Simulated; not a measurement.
# Rock-salt LaS, size series (64 atoms): cheaper and dearer calculations compared, part 2 of 2

Aim: see how far forces, energy and pressure of rock-salt LaS, size series (64 atoms) move when the settings change, and what each change costs. A setting counts as converged where the r.m.s. difference of forces stays under 1 % of the r.m.s. force.

Kohn-Sham DFT, PBE, PAW (set soft_2), plane waves.

The cell: 32 La and 32 S. Only the Γ point is sampled, in a cell whose shortest periodic width is 12 Å. No spin–orbit coupling is included.

So far. Step 4 (Cutoff 500 eV): Forces differ from the reference by 0.046 meV/Å r.m.s., 0.019 % of their size, well within a tolerance of 1 %; the energy by -0.24 meV/atom. Step 5 (Functional BLYP): Forces differ from the reference by 22 meV/Å r.m.s., 9.1 % of their size; the pressure by +4.5 GPa.

**6. Own harder PAW set (600 eV)**

The potentials are swapped, which tests an error that a higher cutoff doesn't remove. Both sets freeze the same number of core electrons. Besides, the cutoff goes from 420 to 600 eV.

This step: Kohn-Sham DFT, PBE, PAW (dft set), plane waves.

Input file input.yaml:

```yaml
crystal:
  lattice:
    - [11.708, 0.0, 0.0]
    - [0.0, 11.708, 0.0]
    - [0.0, 0.0, 11.708]
  atoms:
    [... the 64 atom lines of step 2 ...]
kpoints:
  mp_grid: { grid: [1, 1, 1] }
hamiltonian:
  xc: pbe
  pseudopotentials: { kind: paw, source: dft }
scf:
  occupations: { method: gaussian, width: 0.025 }
output:
  forces: true
  stress: true
  populations: true
  dos:
    method: { smearing: { sigma: 0.15 } }
    de: 0.1
    projected: { site_lists: { La: [La], S: [S] } }
  eigenvalues: true
```

Started as:

```sh
> dft run input.yaml --threads 4 --pin off --max-ram 8192MiB --backend cpu --events-out ev --progress --plain --runs-dir out
```

Numbers of over 12 decimals in the logs are rounded to 6 here.

Output:

```text
[...]
Crystal: 64 atoms, lattice volume = 1604.901 Å³
Basis set: ecut = 600 eV, 53643 PW (Γ), exchange–correlation on 216×216×216 points (8 copies of the dense FFT grid, shifted against one another)
Bands: 336, of which v1, the nominal top of the filled ones, is band 272 counted from 1 (271 counted from 0)
Symmetry: 1 space group operations
[...]
k-points: 1
[...]
SCF iter   1: F=—  HF=-229937.957261 eV  |F-HF|=—  |Δ(HF+E_count)|=         —  Δρ=4.32e-2  dr2=6.91e1  ethr=3.10e-3  ⟨swp⟩=12.0  Hψ=1979  notcnv=0
[...]
SCF iter  14: F=—  HF=-229925.062594 eV  |F-HF|=—  |Δ(HF+E_count)|=   3.77e-8  Δρ=2.37e-6  dr2=2.92e-7  ethr=3.19e-10  ⟨swp⟩=4.0  Hψ=329  notcnv=0  defer=44
SCF iter  15: F=-229925.062594 eV  HF=-229925.062594 eV  |F-HF|=8.28e-8  |Δ(HF+E_count)|=   6.29e-9  Δρ=1.31e-6  dr2=9.75e-8  ethr=1.84e-11  ⟨swp⟩=85.0  Hψ=4747  notcnv=0
SCF 1 converged in 15 iterations: F = -229925.062594 eV  dr2 = 9.75e-8
[...]
SCF converged after 15 iterations
Free energy (F): -229925.062594 eV
[...]
Internal energy: -229924.972293 eV  (E = F + TS)
E sigma→0 (E₀):  -229925.017443 eV
Entropy (-TS):   -0.090301 eV (-1.411 meV/atom)
Fermi energy:    12.286210 eV
[...]
Σ components = -229925.062594   (vs F -229925.062594, Δ=0.00e0)
--- Forces (eV/Å), atoms counted from 1 ---
  atom   1  La    -0.10260080     0.36809715    -0.09980972
  atom   2  S     -0.02215435    -0.15840627    -0.32095149
  atom   3  La    -0.19880910    -0.19738321     0.03006419
  atom   4  S      0.09398747     0.50207772    -0.19986849
[...]
atom  64  S      0.14008463     0.11192680    -0.12465040
  max |Σ_I F_I| component: 1.77e-5 eV/Å
--- Stress (GPa, compression-positive) ---
        3.015624       0.002959       0.003318
        0.002959       2.737938      -0.003017
        0.003318      -0.003017       2.679632
  P = ⅓ Tr σ = 2.8111 GPa (28.111 kbar)
--- Band table (eV) ---
[...]
--- Löwdin populations: 64 sites ---
  site symbol       q [e]
     0     La     11.1281
     1      S      5.7924
     2     La     11.1630
[...]
63      S      5.7950
  spilling = 0.003072 (of n_electrons = 544.000000)
```

The job ended after 88 s (4 threads of Arm Neoverse V2, shared host; peak memory 3.6 GiB; 5.7 min of CPU time).

Keys that differ from the reference: hamiltonian.pseudopotentials.kind = "paw" and hamiltonian.pseudopotentials.source = "dft".

Forces differ from the reference by 1.2 meV/Å r.m.s., 0.49 % of their size; the pressure by +0.045 GPa. It took 88 s and 15 cycles; the reference's time can't be set against it, since the two runs asked for unlike analyses.

**7. Other settings**

Changed here: hamiltonian.hubbard.double_counting = "fll" and hamiltonian.hubbard.sites = [{"species": "La", "l": "f", "u_eff": 5.0}].

This step: Kohn-Sham DFT, PBE+U, PAW (set soft_2), plane waves.

input.yaml, the sections that differ from step 6:

```yaml
hamiltonian:
  xc: pbe
  hubbard: { sites: [{ species: La, l: f, u_eff: 5.0 }], double_counting: fll }
output:
  forces: true
  stress: true
  populations: true
  dos:
    method: { smearing: { sigma: 0.1 } }
    de: 0.1
    projected: { site_lists: { La: [La], S: [S] } }
  eigenvalues: true
# crystal, kpoints, scf: as in step 6
```

Output:

```text
[...]
S: projections on atomic orbitals take those of the free atom [Ne] 3s2 3p4, of charge +0.00 (hamiltonian.pseudopotentials.projection_atoms); the dataset's partial waves leave at most 1.6e-7 of an orbital's norm unspanned inside its sphere
[...]
Crystal: 64 atoms, lattice volume = 1604.901 Å³
Basis set: ecut = 420 eV, 31439 PW (Γ), exchange–correlation on 160×160×160 points (8 copies of the dense FFT grid, shifted against one another)
Bands: 336, of which v1, the nominal top of the filled ones, is band 272 counted from 1 (271 counted from 0)
Symmetry: 1 space group operations
[...]
k-points: 1
[...]
iter 1 solved again at ethr=2.06e-3 eV; its pass at ethr=3.10e-3 eV (dr2=1.12e1 eV) is discarded
SCF iter   1: F=—  HF=-228989.383928 eV  |F-HF|=—  |Δ(HF+E_count)|=         —  Δρ=2.33e-2  dr2=1.13e1  ethr=2.06e-3  ⟨swp⟩=1.0  Hψ=1886  notcnv=0
[...]
SCF iter  10: F=—  HF=-228987.473660 eV  |F-HF|=—  |Δ(HF+E_count)|=   3.66e-7  Δρ=3.71e-6  dr2=7.81e-7  ethr=1.04e-9  ⟨swp⟩=2.0  Hψ=312  notcnv=0  defer=42
SCF iter  11: F=-228987.473660 eV  HF=-228987.473660 eV  |F-HF|=4.97e-8  |Δ(HF+E_count)|=   3.38e-8  Δρ=1.26e-6  dr2=8.00e-8  ethr=1.84e-11  ⟨swp⟩=14.0  Hψ=2295  notcnv=0
SCF 1 converged in 11 iterations: F = -228987.473660 eV  dr2 = 8.00e-8
[...]
SCF converged after 11 iterations
Free energy (F): -228987.473660 eV
[...]
Internal energy: -228987.402610 eV  (E = F + TS)
E sigma→0 (E₀):  -228987.438135 eV
Entropy (-TS):   -0.071050 eV (-1.110 meV/atom)
Fermi energy:    12.542228 eV
[...]
Σ components = -228987.473660   (vs F -228987.473660, Δ=0.00e0)
--- Forces (eV/Å), atoms counted from 1 ---
  atom   1  La    -0.17996646     0.51280917    -0.04692633
  atom   2  S     -0.11151701    -0.16174856    -0.37410971
  atom   3  La    -0.32579815    -0.22604283     0.03738004
  atom   4  S      0.00361385     0.55799546    -0.20265982
[...]
atom  64  S      0.20449025     0.15387441    -0.16699087
  max |Σ_I F_I| component: 2.14e-6 eV/Å
--- Stress (GPa, compression-positive) ---
        4.624337      -0.002345       0.026578
       -0.002345       3.944734      -0.003159
        0.026578      -0.003159       3.691370
  P = ⅓ Tr σ = 4.0868 GPa (40.868 kbar)
--- Band table (eV) ---
[...]
Occupation matrices written to <dir>
--- Löwdin populations: 64 sites ---
  site symbol       q [e]
     0     La     10.7239
     1      S      6.1872
     2     La     10.7718
[...]
63      S      6.1912
  spilling = 0.003285 (of n_electrons = 544.000000)
```

It took 42 s on 4 threads; peak memory 2.2 GiB; 2.6 min of CPU time.

Forces differ from the reference by 87 meV/Å r.m.s., 36 % of their size; the pressure by +1.3 GPa.

**8. Cost against change**

Each row is set against the plane-wave reference (Kohn-Sham DFT, PBE, PAW (set soft_2), plane waves; r.m.s. force component 0.242 eV/Å). Energies are set beside the reference only for runs with its functional, potentials and electron count. The program adds a Pulay correction for the finite basis to its stress, so pressure follows the cutoff otherwise than in a code without one. Times are for 4 threads of Arm Neoverse V2, shared host. The reference's time includes ELF and grids, which some other runs skip.

```csv
run,"Δ force, r.m.s. (meV/Å)",share of r.m.s. force (%),Δ energy (meV/atom),Δ pressure (GPa),cycles,time,host memory (GiB)
reference,-,-,-,-,10,34 s,2.0
functional revPBE,4.13,1.71,-,1.38,10,32 s,2.0
cutoff 500 eV,0.046,0.0192,-0.238,-0.0016,10,42 s,2.6
functional BLYP,22.0,9.09,-,4.51,10,35 s,2.0
own harder PAW set (600 eV),1.18,0.489,-,0.0454,15,88 s,3.6
"hamiltonian.hubbard.double_counting = "fll" and hamiltonian.hubbard.sites = [{"species": "La", "l": "f", "u_eff": 5.0}]",87.4,36.1,-,1.32,11,42 s,2.2
```

**9. What the reference run shows**

The comparisons rest on this run, so its electronic structure is set out here.

Length of the force by element:

```
element  coordination  atoms  mean length of the force (eV/Å)  spread  least   most
     La           all     32                            0.390   0.158  0.121  0.805
      S           all     32                            0.388   0.154  0.098  0.687
```

Löwdin charges by element (they lack the spilled electrons, 0.028 e an atom on average):

| element | coordination | atoms | mean charge (e) | spread | least | most |
| --- | --- | --- | --- | --- | --- | --- |
| La | all | 32 | 0.231 | 0.0223 | 0.181 | 0.277 |
| S | all | 32 | -0.175 | 0.0277 | -0.222 | -0.0925 |

States in the cell by windows of 1 eV, zero at the Fermi level; the larger projections on atomic orbitals stand beside the total:

| from (eV) | to (eV) | total | S p | La d | La p | S s |
| --- | --- | --- | --- | --- | --- | --- |
| -18 | -17 | 167.5 | 4.6 | 2.2 | 154.7 | 4.1 |
| -17 | -16 | 9.9 | 0.1 | 0.0 | 9.7 | 0.0 |
| -16 | -15 | 0.0 | 0.0 | 0.0 | 0.0 | 0.0 |
| -15 | -14 | 8.0 | 0.0 | 1.7 | 0.0 | 5.4 |
| -14 | -13 | 48.1 | 0.0 | 4.9 | 7.6 | 33.0 |
| -13 | -12 | 7.9 | 0.0 | 0.0 | 1.5 | 6.2 |
| -12 | -7 | 0.0 | 0.0 | 0.0 | 0.0 | 0.0 |
| -7 | -6 | 8.0 | 4.5 | 2.1 | 0.0 | 0.0 |
| -6 | -5 | 85.3 | 57.3 | 21.0 | 0.4 | 0.1 |
| -5 | -4 | 59.2 | 44.6 | 9.4 | 4.0 | 0.0 |
| -4 | -3 | 39.6 | 33.5 | 1.6 | 1.4 | 0.0 |
| -3 | -2 | 6.0 | 0.0 | 5.8 | 0.0 | 0.0 |
| -2 | -1 | 12.0 | 0.0 | 11.1 | 0.0 | 0.0 |
| -1 | 0 | 19.8 | 1.1 | 13.3 | 0.0 | 0.0 |

Between -26 and -18 eV lie 15 more states.

The stored curve holds about 486 of the 544 electrons; the rest, give or take the few that broadening carries across the Fermi level, lie in deeper levels below its range.

The levels nearest the highest filled one (over half full), pooled over k-points and spins:

| level less the highest filled one (eV) | occupation |
| --- | --- |
| -0.242 | 2 |
| -0.235 | 2 |
| -0.0176 | 1.74 |
| -0.0153 | 1.68 |
| -0.0047 | 1.31 |
| 0 | 1.10 |
| 0.0066 | 0.807 |
| 0.0104 | 0.646 |
| 0.0205 | 0.305 |
| 0.0217 | 0.274 |
| 0.0308 | 0.107 |
| 0.0435 | 0.02 |

Electrostatic potential energy in the ac plane at fractional y = 0.000, with atoms of La and S within 0.2 Å of it. With pseudopotentials it is smooth inside the atoms' cores, unlike the true potential.

Ten even steps from '0' (-34 eV) to '9' (13 eV), each cell a mean:
```
202799522269972020168983223798610
246899976799986423589998667999863
889999999999999888999999999999998
899999876789999989999987667899999
358997410158998433799862002689974
315985025016895132389730430389832
226986113027996222489840210489841
579998522368999766899974224799986
999999888899999999999998888999999
678999998999998766899999889999987
015899853589985101379996336899731
502798413148971052058972222698502
202798412158972021058973223798501
246899865689986323589998668999852
889999999999999888899999999999988
899999876689999988999987667899999
347998510037998533699862002689974
324896104205896132279730430379841
225897202016897222389840220389952
678998642368999756899974224799997
999999988899999999999998888999999
678999998999998766899999889999986
014899742479984100379996335899730
511698423148971152058972222698502
```
Columns run along a (11.7 Å; values clipped at the 3rd and 97th percentile), rows up along c (11.7 Å). Atoms in or near the plane, at fractional coordinates: La at (0.00, 0.00), S at (0.25, 0.00), La at (0.25, 0.25), S at (0.01, 0.25), La at (0.00, 0.50), S at (0.25, 0.50), La at (0.25, 0.75), S at (0.00, 0.75), La at (0.50, 0.00), S at (0.75, 0.00), La at (0.75, 0.25), S at (0.50, 0.25), La at (0.50, 0.50), S at (0.75, 0.50) and more.

ELF in the ac plane at fractional y = 0.000, with atoms of La and S within 0.2 Å of it. It is the smooth field of the valence electrons, not physical close to the nuclei.

Ten even steps from '0' (0.08) to '9' (0.84), each cell a mean:
```
379418973797149735961499448951695
986116999995116898730379999830378
210001233321000121100023333210011
665200245420035676641013543101466
899504998983169989982179889712899
069617830595179503982397017823992
379616952695169735982288338823895
998403798962058999961158888502799
333100122210012333320001221000233
542003566653002454300256666520134
898217999996128989950499999940599
059418940597149502871498117941782
279418952697139724971499448941794
886116999996116889830389999830378
221002344331000122100123333210012
776300245430025666641013443101356
899713898994049989983169889711799
049815950397159612893287117922894
379714973596159834993288338922897
999611688872048999972048888501689
332100112210012333320001221000123
542003677653002455300146666520035
798317998996128978950499889941598
059518940497149402971498117951782
```
Columns run along a (11.7 Å), rows up along c (11.7 Å). Atoms in or near the plane, at fractional coordinates: La at (0.00, 0.00), S at (0.25, 0.00), La at (0.25, 0.25), S at (0.01, 0.25), La at (0.00, 0.50), S at (0.25, 0.50), La at (0.25, 0.75), S at (0.00, 0.75), La at (0.50, 0.00), S at (0.75, 0.00), La at (0.75, 0.25), S at (0.50, 0.25), La at (0.50, 0.50), S at (0.75, 0.50) and more.

Mean Löwdin charges: La +0.23, S -0.18 e (they miss 0.33 % of the electrons, so they add up to more than the cell's charge). Charges this small depend on the projection, at times even in sign.

**10. Distances and neighbours**

These statistics describe the geometry on which the runs were made.

Density 5.66 g/cm³, 25.08 Å³ an atom.

g(r), total and by pair (bins of 0.1 Å):

```csv
r (Å),total,La-La,La-S,S-S
2.65,0.00,0.00,0.00,0.00
2.75,0.08,0.00,0.16,0.00
2.85,3.95,0.00,7.91,0.00
2.95,8.99,0.00,18.00,0.00
3.05,0.95,0.00,1.90,0.00
3.15,0.00,0.00,0.00,0.00
3.25,0.00,0.00,0.00,0.00
3.35,0.00,0.00,0.00,0.00
3.45,0.00,0.00,0.00,0.00
3.55,0.00,0.00,0.00,0.00
3.65,0.00,0.00,0.00,0.00
3.75,0.00,0.00,0.00,0.00
3.85,0.00,0.00,0.00,0.00
3.95,0.12,0.32,0.00,0.16
4.05,2.53,5.57,0.00,4.53
4.15,9.76,19.00,0.00,20.10
4.25,1.57,3.06,0.00,3.21
4.35,0.00,0.00,0.00,0.00
4.45,0.00,0.00,0.00,0.00
4.55,0.00,0.00,0.00,0.00
4.65,0.00,0.00,0.00,0.00
4.75,0.00,0.00,0.00,0.00
4.85,0.00,0.00,0.00,0.00
4.95,0.50,0.00,1.01,0.00
5.05,4.00,0.00,8.00,0.00
5.15,1.68,0.00,3.36,0.00
5.25,0.02,0.00,0.05,0.00
5.35,0.00,0.00,0.00,0.00
5.45,0.00,0.00,0.00,0.00
5.55,0.00,0.00,0.00,0.00
5.65,0.00,0.00,0.00,0.00
5.75,0.45,1.05,0.00,0.75
5.85,2.35,4.52,0.00,4.89
5.95,0.69,1.42,0.00,1.35
6.05,0.00,0.00,0.00,0.00
6.15,0.00,0.00,0.00,0.00
6.25,0.00,0.00,0.00,0.00
6.35,0.00,0.00,0.00,0.00
6.45,2.00,0.00,3.99,0.00
6.55,7.66,0.00,15.30,0.00
6.65,1.50,0.00,3.01,0.00
6.75,0.01,0.00,0.03,0.00
6.85,0.00,0.00,0.00,0.00
6.95,0.00,0.00,0.00,0.00
```

Bonds by pair of elements; cutoffs follow the first minimum of g(r), held within bounds set by covalent radii, and pairs that aren't listed don't count as bonded:

| pair A-B | cutoff (Å) | bonds | mean length (Å) | spread (Å) | shortest (Å) | B about A | A about B |
| --- | --- | --- | --- | --- | --- | --- | --- |
| La-S | 3.43 | 192 | 2.93 | 0.048 | 2.79 | 6 | 6 |

How many atoms have how many bonded neighbours:

```
element  mean   6
     La     6  32
      S     6  32
```

First main peaks of g(r), for some of the pairs, lie near 4.14 Å (La-La), 2.93 Å (La-S) and 4.14 Å (S-S). Counting bonds as in the table, all La atoms have 6 and all S atoms have 6 bonded neighbours.

A closer look about La27, which bears the longest force: 8 atoms, nearest first, numbered in the order of the input, with positions taken from that point.

```
atom      x      y      z  distance (Å)  bonds  Löwdin charge (e)     Fx     Fy  Fz (eV/Å)
La27   0.00   0.00   0.00          0.00      6               0.23   0.41  -0.36      -0.59
 S60  -2.82  -0.05  -0.05          2.82      6              -0.19  -0.57   0.14       0.19
 S24   0.02   0.04   2.85          2.85      6              -0.20   0.00  -0.07       0.52
 S14   0.03   2.92  -0.05          2.92      6              -0.18  -0.20  -0.04       0.21
 S32   0.07  -0.07  -2.95          2.95      6              -0.14  -0.09   0.40       0.13
 S28   2.99  -0.08  -0.02          3.00      6              -0.17  -0.20   0.63       0.04
 S30   0.08  -3.02  -0.09          3.02      6              -0.17  -0.18   0.55       0.37
La45  -2.91   2.89  -0.05          4.11      6               0.25   0.17  -0.04       0.16
```

The column of bonds counts only the pairs La-S within 3.43 Å; other neighbours, such as metal atoms beside each other in a compound, aren't counted, and periodic images can show an atom twice.

**11. Results**

```
free energy per atom        : -3578.1293 eV/atom
density                     : 5.66 g/cm³
pressure                    : 2.766 GPa
r.m.s. force component      : 0.2419 eV/Å
wall time of the 6 DFT runs : 4.6 min
```

Tightening the reference moves its forces by 0.019 % with a cutoff of 500 eV, within the tolerance. No finished run tests a denser k-mesh on its own, so convergence there is open, and in a cell without a clear gap sampling can be the largest error. Among the changes of functional, dispersion, potentials or spin set against this reference that can be judged, functional BLYP moves the forces most, by 22 meV/Å r.m.s. (9.1 %). Left aside here: hamiltonian.hubbard.double_counting = "fll" and hamiltonian.hubbard.sites = [{"species": "La", "l": "f", "u_eff": 5.0}] (87 meV/Å).

9 levels are partly filled, by over 2 % (at Γ alone): at this level the cell shows no clear gap. Counting bonds as in the table, all La atoms have 6 and all S atoms have 6 bonded neighbours.

What to keep in mind: The geometry starts from published positions, was displaced at random and isn't relaxed at this level: its force components are 0.24 eV/Å r.m.s. The pressure of 2.8 GPa belongs to a cell and atoms that aren't relaxed at this level.

[Logs are printed without paths, hosts, clocks, repeated set-up lines and the standing remarks that a program may print on its own settings, such as how far it seeks lower states.]

[Hosts, paths, dates, database ids (printed as entryN), source tags and the programs' standing remarks are cut or masked in the printed files.]
